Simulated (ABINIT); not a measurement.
**Quasiparticle gap of Diamond (Fd-3m, 2 atoms a cell) in ABINIT**

Aim: the G0W0 gap of Diamond (Fd-3m, 2 atoms a cell) on PBE, step by step.

Main program and level: ABINIT 10.8.3; PBE and many-body steps on it, plane waves.

**Experimental background.**

- Gap 5.5 eV: band gap, experimental literature value; bulk crystal (quoted in “Fermi level pinning by defects can explain the large reported carbon 1s binding energy variations in diamond”, 2019, arxiv:1902.02958).

- Gap 5.47 eV: experimental band gap used as input; bulk crystal (quoted in “Enhanced Electron Emission Performance and Air‐Surface Stability in ScO‐Terminated Diamond for Thermionic Energy Converters”, 2024, pmc:11600692).

Most raw output is cut from this account.

### Step 1. Starting point

It takes space group Fd-3m (No. 227, cubic). Conventional cell: a = 3.567 Å, b = 3.567 Å, c = 3.567 Å, α = 90.00°, β = 90.00°, γ = 90.00°. Nearest to C lie 4 C at 1.54 Å.

The cell and positions come from the Crystallography Open Database and are kept as given unless a step says otherwise.

### Step 2. Ground state

This step: ABINIT 10.8.3; DFT, PBE, plane waves, norm-conserving pseudopotentials.

The ground-state density comes first.

The input, run.abi:

```
acell 3*1.0 Angstrom
rprim 
  -0.000000000000 1.783370000000 1.783370000000
  1.783370000000 -0.000000000000 1.783370000000
  1.783370000000 1.783370000000 0.000000000000
ntypat 1
znucl 6
natom 2
typat 1 1
xred 
  -0.000000000000 0.000000000000 0.000000000000
  0.250000000000 0.250000000000 0.250000000000
pp_dirpath "pseudos"
pseudos "C.upf"
ecut 37
ngkpt 10 10 10
nshiftk 1
shiftk 0 0 0
kptopt 1
chksymbreak 0
nband 9
occopt 1
tolvrs 1e-10
nstep 60
prtwf 0
optforces 0
optstress 0
indata_prefix "in"
outdata_prefix "out"
tmpdata_prefix "tmp"
```

On the command line:

```
$ OMP_NUM_THREADS=1 mpirun -n 8 abinit run.abi > log
```

The job ended after 2.4 s (8 MPI ranks of Arm Neoverse V2, shared host; peak memory 0.07 GiB).

Numbers from this step:

```yaml
total_energy: -327.5546 eV
gap: 4.229 eV
k_of_the_valence_top: 0, 0, 0
k_of_the_conduction_bottom: 0.4, 0.4, 0
least_direct_gap: 5.626 eV
```

The gap is indirect, with the least direct gap 1.40 eV higher.

### Step 3. Bands along the symmetry lines

The cheap functional maps the bands first; the places of the edges decide which points the dearer methods must see.

The input, run.abi:

```
acell 3*1.0 Angstrom
rprim 
  -0.000000000000 1.783370000000 1.783370000000
  1.783370000000 -0.000000000000 1.783370000000
  1.783370000000 1.783370000000 0.000000000000
ntypat 1
znucl 6
natom 2
typat 1 1
xred 
  -0.000000000000 0.000000000000 0.000000000000
  0.250000000000 0.250000000000 0.250000000000
pp_dirpath "pseudos"
pseudos "C.upf"
ecut 37
iscf -2
irdden 1
kptopt 0
nkpt 50
kpt 
  0.00000000 0.00000000 0.00000000
  0.06250000 0.00000000 0.06250000
  0.12500000 0.00000000 0.12500000
  0.18750000 0.00000000 0.18750000
  0.25000000 0.00000000 0.25000000
  0.31250000 0.00000000 0.31250000
  0.37500000 0.00000000 0.37500000
  0.43750000 0.00000000 0.43750000
  0.50000000 0.00000000 0.50000000
  0.51562500 0.03125000 0.51562500
  0.53125000 0.06250000 0.53125000
  0.54687500 0.09375000 0.54687500
  0.56250000 0.12500000 0.56250000
  0.57812500 0.15625000 0.57812500
  0.59375000 0.18750000 0.59375000
  0.60937500 0.21875000 0.60937500
  0.62500000 0.25000000 0.62500000
  0.37500000 0.37500000 0.75000000
  0.32812500 0.32812500 0.65625000
  0.28125000 0.28125000 0.56250000
  0.23437500 0.23437500 0.46875000
  0.18750000 0.18750000 0.37500000
  0.14062500 0.14062500 0.28125000
  0.09375000 0.09375000 0.18750000
  0.04687500 0.04687500 0.09375000
  0.00000000 0.00000000 0.00000000
  0.06250000 0.06250000 0.06250000
  0.12500000 0.12500000 0.12500000
  0.18750000 0.18750000 0.18750000
  0.25000000 0.25000000 0.25000000
  0.31250000 0.31250000 0.31250000
  0.37500000 0.37500000 0.37500000
  0.43750000 0.43750000 0.43750000
  0.50000000 0.50000000 0.50000000
  0.50000000 0.46875000 0.53125000
  0.50000000 0.43750000 0.56250000
  0.50000000 0.40625000 0.59375000
  0.50000000 0.37500000 0.62500000
  0.50000000 0.34375000 0.65625000
  0.50000000 0.31250000 0.68750000
  0.50000000 0.28125000 0.71875000
  0.50000000 0.25000000 0.75000000
  0.50000000 0.21875000 0.71875000
  0.50000000 0.18750000 0.68750000
  0.50000000 0.15625000 0.65625000
  0.50000000 0.12500000 0.62500000
  0.50000000 0.09375000 0.59375000
  0.50000000 0.06250000 0.56250000
  0.50000000 0.03125000 0.53125000
  0.50000000 0.00000000 0.50000000
istwfk *1
nband 11
nbdbuf 2
tolwfr 1e-08
nstep 40
prtwf 0
prtvol 0
indata_prefix "in"
outdata_prefix "out"
tmpdata_prefix "tmp"
```

Elapsed: 1.8 s, on 8 MPI ranks; peak memory 0.07 GiB.

Numbers from this step:

```yaml
gap: 4.190 eV
k_of_the_valence_top: 0, 0, 0
k_of_the_conduction_bottom: 0.375, 0, 0.375
least_direct_gap: 5.626 eV
```

The gap is 4.190 eV, −0.039 eV from the run before at this level.

Electronic bands along the path, in eV, zero at the top of the highest filled band; v1 is the highest filled band, c1 the lowest empty one:

| point | v4 | v3 | v2 | v1 | c1 | c2 | c3 | c4 |
| --- | --- | --- | --- | --- | --- | --- | --- | --- |
| Γ | -21.49 | 0.00 | 0.00 | 0.00 | 5.63 | 5.63 | 5.63 | 13.33 |
| halfway | -19.21 | -4.52 | -4.13 | -4.13 | 4.49 | 10.31 | 11.62 | 11.62 |
| X | -12.78 | -12.78 | -6.32 | -6.32 | 4.83 | 4.83 | 16.82 | 16.82 |
| halfway | -12.69 | -12.52 | -7.58 | -6.07 | 5.06 | 6.73 | 16.13 | 16.47 |
| U | -12.99 | -11.74 | -9.33 | -5.38 | 5.74 | 10.80 | 14.40 | 15.64 |
| jump to K | -12.99 | -11.74 | -9.33 | -5.38 | 5.74 | 10.80 | 14.40 | 15.64 |
| halfway | -18.93 | -6.52 | -5.57 | -1.75 | 8.19 | 8.69 | 10.10 | 13.68 |
| Γ | -21.49 | 0.00 | 0.00 | 0.00 | 5.63 | 5.63 | 5.63 | 13.33 |
| halfway | -19.77 | -6.60 | -1.75 | -1.75 | 7.83 | 7.83 | 8.19 | 14.64 |
| L | -15.71 | -13.39 | -2.81 | -2.81 | 8.52 | 8.52 | 8.90 | 15.71 |
| halfway | -14.70 | -12.38 | -6.32 | -4.70 | 8.36 | 9.50 | 13.08 | 14.89 |
| W | -11.99 | -11.99 | -8.33 | -8.33 | 10.68 | 10.68 | 12.35 | 12.35 |
| halfway | -12.44 | -12.44 | -7.33 | -7.33 | 6.94 | 6.94 | 15.58 | 15.58 |
| X | -12.78 | -12.78 | -6.32 | -6.32 | 4.83 | 4.83 | 16.82 | 16.82 |

### Step 4. Empty states on the mesh, 6×6×6 mesh, 64 bands

The sums over transitions need many empty states on a uniform mesh; this step solves for them.

The input, run.abi:

```
acell 3*1.0 Angstrom
rprim 
  -0.000000000000 1.783370000000 1.783370000000
  1.783370000000 -0.000000000000 1.783370000000
  1.783370000000 1.783370000000 0.000000000000
ntypat 1
znucl 6
natom 2
typat 1 1
xred 
  -0.000000000000 0.000000000000 0.000000000000
  0.250000000000 0.250000000000 0.250000000000
pp_dirpath "pseudos"
pseudos "C.upf"
ecut 37
ngkpt 6 6 6
nshiftk 1
shiftk 0 0 0
kptopt 1
chksymbreak 0
irdden 1
istwfk *1
nband 64
prtvol 0
optdriver 6
gwr_task "HDIAGO"
paral_kgb 0
occopt 1
indata_prefix "in"
outdata_prefix "out"
tmpdata_prefix "tmp"
```

Elapsed: 2.5 s, on 8 MPI ranks; peak memory 0.11 GiB.

This step gave:

```yaml
gap: 4.207 eV
k_of_the_valence_top: 0, 0, 0
k_of_the_conduction_bottom: 0.3333, 0.3333, 0
least_direct_gap: 5.626 eV
k_points_computed: 16
lowest_point_of_the_top_converged_band_above_the_valence_top: 121.9261 eV
```

On this mesh the gap is 4.207 eV.

### Step 5. Screening, 6×6×6 mesh, 56 bands, screening to 217.7 eV

The RPA dielectric matrix is built and inverted for each q.

This step: RPA screening on PBE, plane waves, norm-conserving pseudopotentials.

Changes to run.abi since step 4:

```diff
@@ -20,10 +20,11 @@
 chksymbreak 0
-irdden 1
 istwfk *1
-nband 64
-prtvol 0
-optdriver 6
-gwr_task "HDIAGO"
-paral_kgb 0
 occopt 1
+irdwfk 1
+optdriver 3
+nband 56
+ecuteps 8
+inclvkb 2
+awtr 1
+symchi 1
 indata_prefix "in"
```

Wall time 3.8 s (8 MPI ranks); peak memory 0.7 GiB.

This step gave:

```yaml
eps_infinity_with_local_fields_on_this_mesh_along_the_program_s_q_direction: 5.755
the_same_without_local_fields: 6.186
plasma_frequency: 31.18 eV
plane_waves_in_the_screening_matrix: 65
```

Local fields lower ε∞ by 7 %. On a Γ-centred mesh this coarse the value itself is usually too large, while a short band sum pulls it down.

### Step 6. Self-energy, 6×6×6 mesh, 56 bands, screening to 217.7 eV

The self-energy is evaluated for the states that the input lists, and the levels follow from it, in one-shot runs by the linearised quasiparticle equation.

This step: G0W0 on PBE, plane waves, norm-conserving pseudopotentials.

Changes to run.abi since step 5:

```diff
@@ -23,8 +23,17 @@
 irdwfk 1
-optdriver 3
+optdriver 4
 nband 56
+gwcalctyp 0
+ecutsigx 37
+symsigma 1
+nkptgw 2
+kptgw 
+  0.0000000000 0.0000000000 0.0000000000
+  0.3333333333 0.3333333333 0.0000000000
+bdgw 
+  2 7
+  3 6
 ecuteps 8
-inclvkb 2
-awtr 1
-symchi 1
+irdscr 1
+ppmodel 1
 indata_prefix "in"
```

Elapsed: 1.8 s, on 8 MPI ranks; peak memory 0.12 GiB.

Numbers from this step:

```
G0W0 gap on the points computed              : 5.481 eV
starting gap on the mesh                     : 4.207 eV
k of the valence top                         : 0, 0, 0
k of the conduction bottom                   : 0.3333, 0.3333, 0
Z at the valence top                         : 0.831
Z at the conduction bottom                   : 0.841
least direct G0W0 gap on the computed points : 7.357 eV
```

The gap on the mesh goes from 4.21 eV to 5.48 eV, a correction of +1.27 eV. The start differs from the 4.23 eV found before because the two sample other k points.

Limits: finite bands, cutoff and mesh; coarse k mesh. v1 is the top filled band, c1 the lowest empty one. The levels before and after the correction (eV, zero at the valence-band top of each column):

|  | conduction bottom | valence top |
| --- | --- | --- |
| Kohn-Sham | 4.21 | 0.00 |
| G0W0 | 5.48 | 0.00 |

|  | level | energy (eV) |
| --- | --- | --- |
| Kohn-Sham | Γ v3-v1 | 0.000 |
| Kohn-Sham | Γ c1-c3 | 5.626 |
| Kohn-Sham | (0.333 0.333 0) v2-v1 | -5.324 |
| Kohn-Sham | (0.333 0.333 0) c1 | 4.207 |
| Kohn-Sham | (0.333 0.333 0) c2 | 7.817 |
| G0W0 | Γ v3-v1 | 0.000 |
| G0W0 | Γ c1-c3 | 7.357 |
| G0W0 | (0.333 0.333 0) v2-v1 | -5.690 |
| G0W0 | (0.333 0.333 0) c1 | 5.481 |
| G0W0 | (0.333 0.333 0) c2 | 9.061 |

### Step 7. Where the time went

Times are wall times on 8 MPI ranks of Arm Neoverse V2, shared host, good to a factor of about two.

| step | time | share | memory (GiB) |
| --- | --- | --- | --- |
| ground state | 2.4 s | 19 % | 0.07 |
| bands along the symmetry lines | 1.8 s | 15 % | 0.07 |
| empty states on the mesh | 2.5 s | 21 % | 0.11 |
| screening | 3.8 s | 31 % | 0.7 |
| self-energy | 1.8 s | 14 % | 0.12 |

### Step 8. Outcome

```yaml
pbe_gap: 4.19 eV, indirect
g0w0_gap_on_the_mesh: 5.48 eV
gw_settings: 6×6×6 mesh, 56 bands, screening to 217.7 eV, Godby-Needs plasmon pole
known_limits: not at the basis limit; coarse k mesh
```

G0W0 moves the gap on the mesh from 4.21 eV to 5.48 eV (+1.27 eV), with Z of 0.83 and 0.84 at the edges. Local fields lower the RPA ε∞ on this mesh from 6.19 to 5.76; a Γ-centred mesh this coarse tends to raise both, most where the direct gap is narrow, while a short band sum lowers them. Only 2 of the mesh's irreducible points were corrected, so a valley elsewhere could overtake. Against experiment, by G0W0@PBE: the gap of 5.46 eV lies −0.04 eV from the measured 5.5 eV (kind not stated, quoted 2019); the gap of 5.46 eV lies −0.01 eV from the measured 5.47 eV (kind not stated, quoted 2024). The calculation has static nuclei and no excitons; a measured gap holds zero-point and thermal motion, which mostly lowers it. Bands and cutoff are finite, so the gap is not at the basis limit. The miss can reach some tenths of an eV and take either sign; the mesh is an error of its own. In the G0W0 run levels were corrected at 2 k points alone, so a gap called «on the mesh» is the least over those, and an edge elsewhere would be missed. The 6×6×6 mesh is coarse for this cell, which bears on the long-range parts of exchange and screening.

[Paths, hosts, dates, memory and timing lines, banners, echoed tables and standing remarks are left out of the program output.]

[Logs are printed without paths, hosts, clocks, repeated set-up lines and the standing remarks that a program may print on its own settings, such as how far it seeks lower states.]

[Runs of the session that timed out or met a known fault of the program may be left out.]

[Hosts, paths, dates, database ids (printed as entryN), source tags and the programs' standing remarks are cut or masked in the printed files.]

[G0W0 gaps are taken among the corrected bands and points alone; a level outside them can change the order at an edge.]

[Where the unnamed code stands beside ABINIT at settings called matched, ABINIT's density can come from a denser mesh and the files from another edition; pairs whose starting gaps differed by over 0.03 eV were left out, so agreement reads better than it is.]
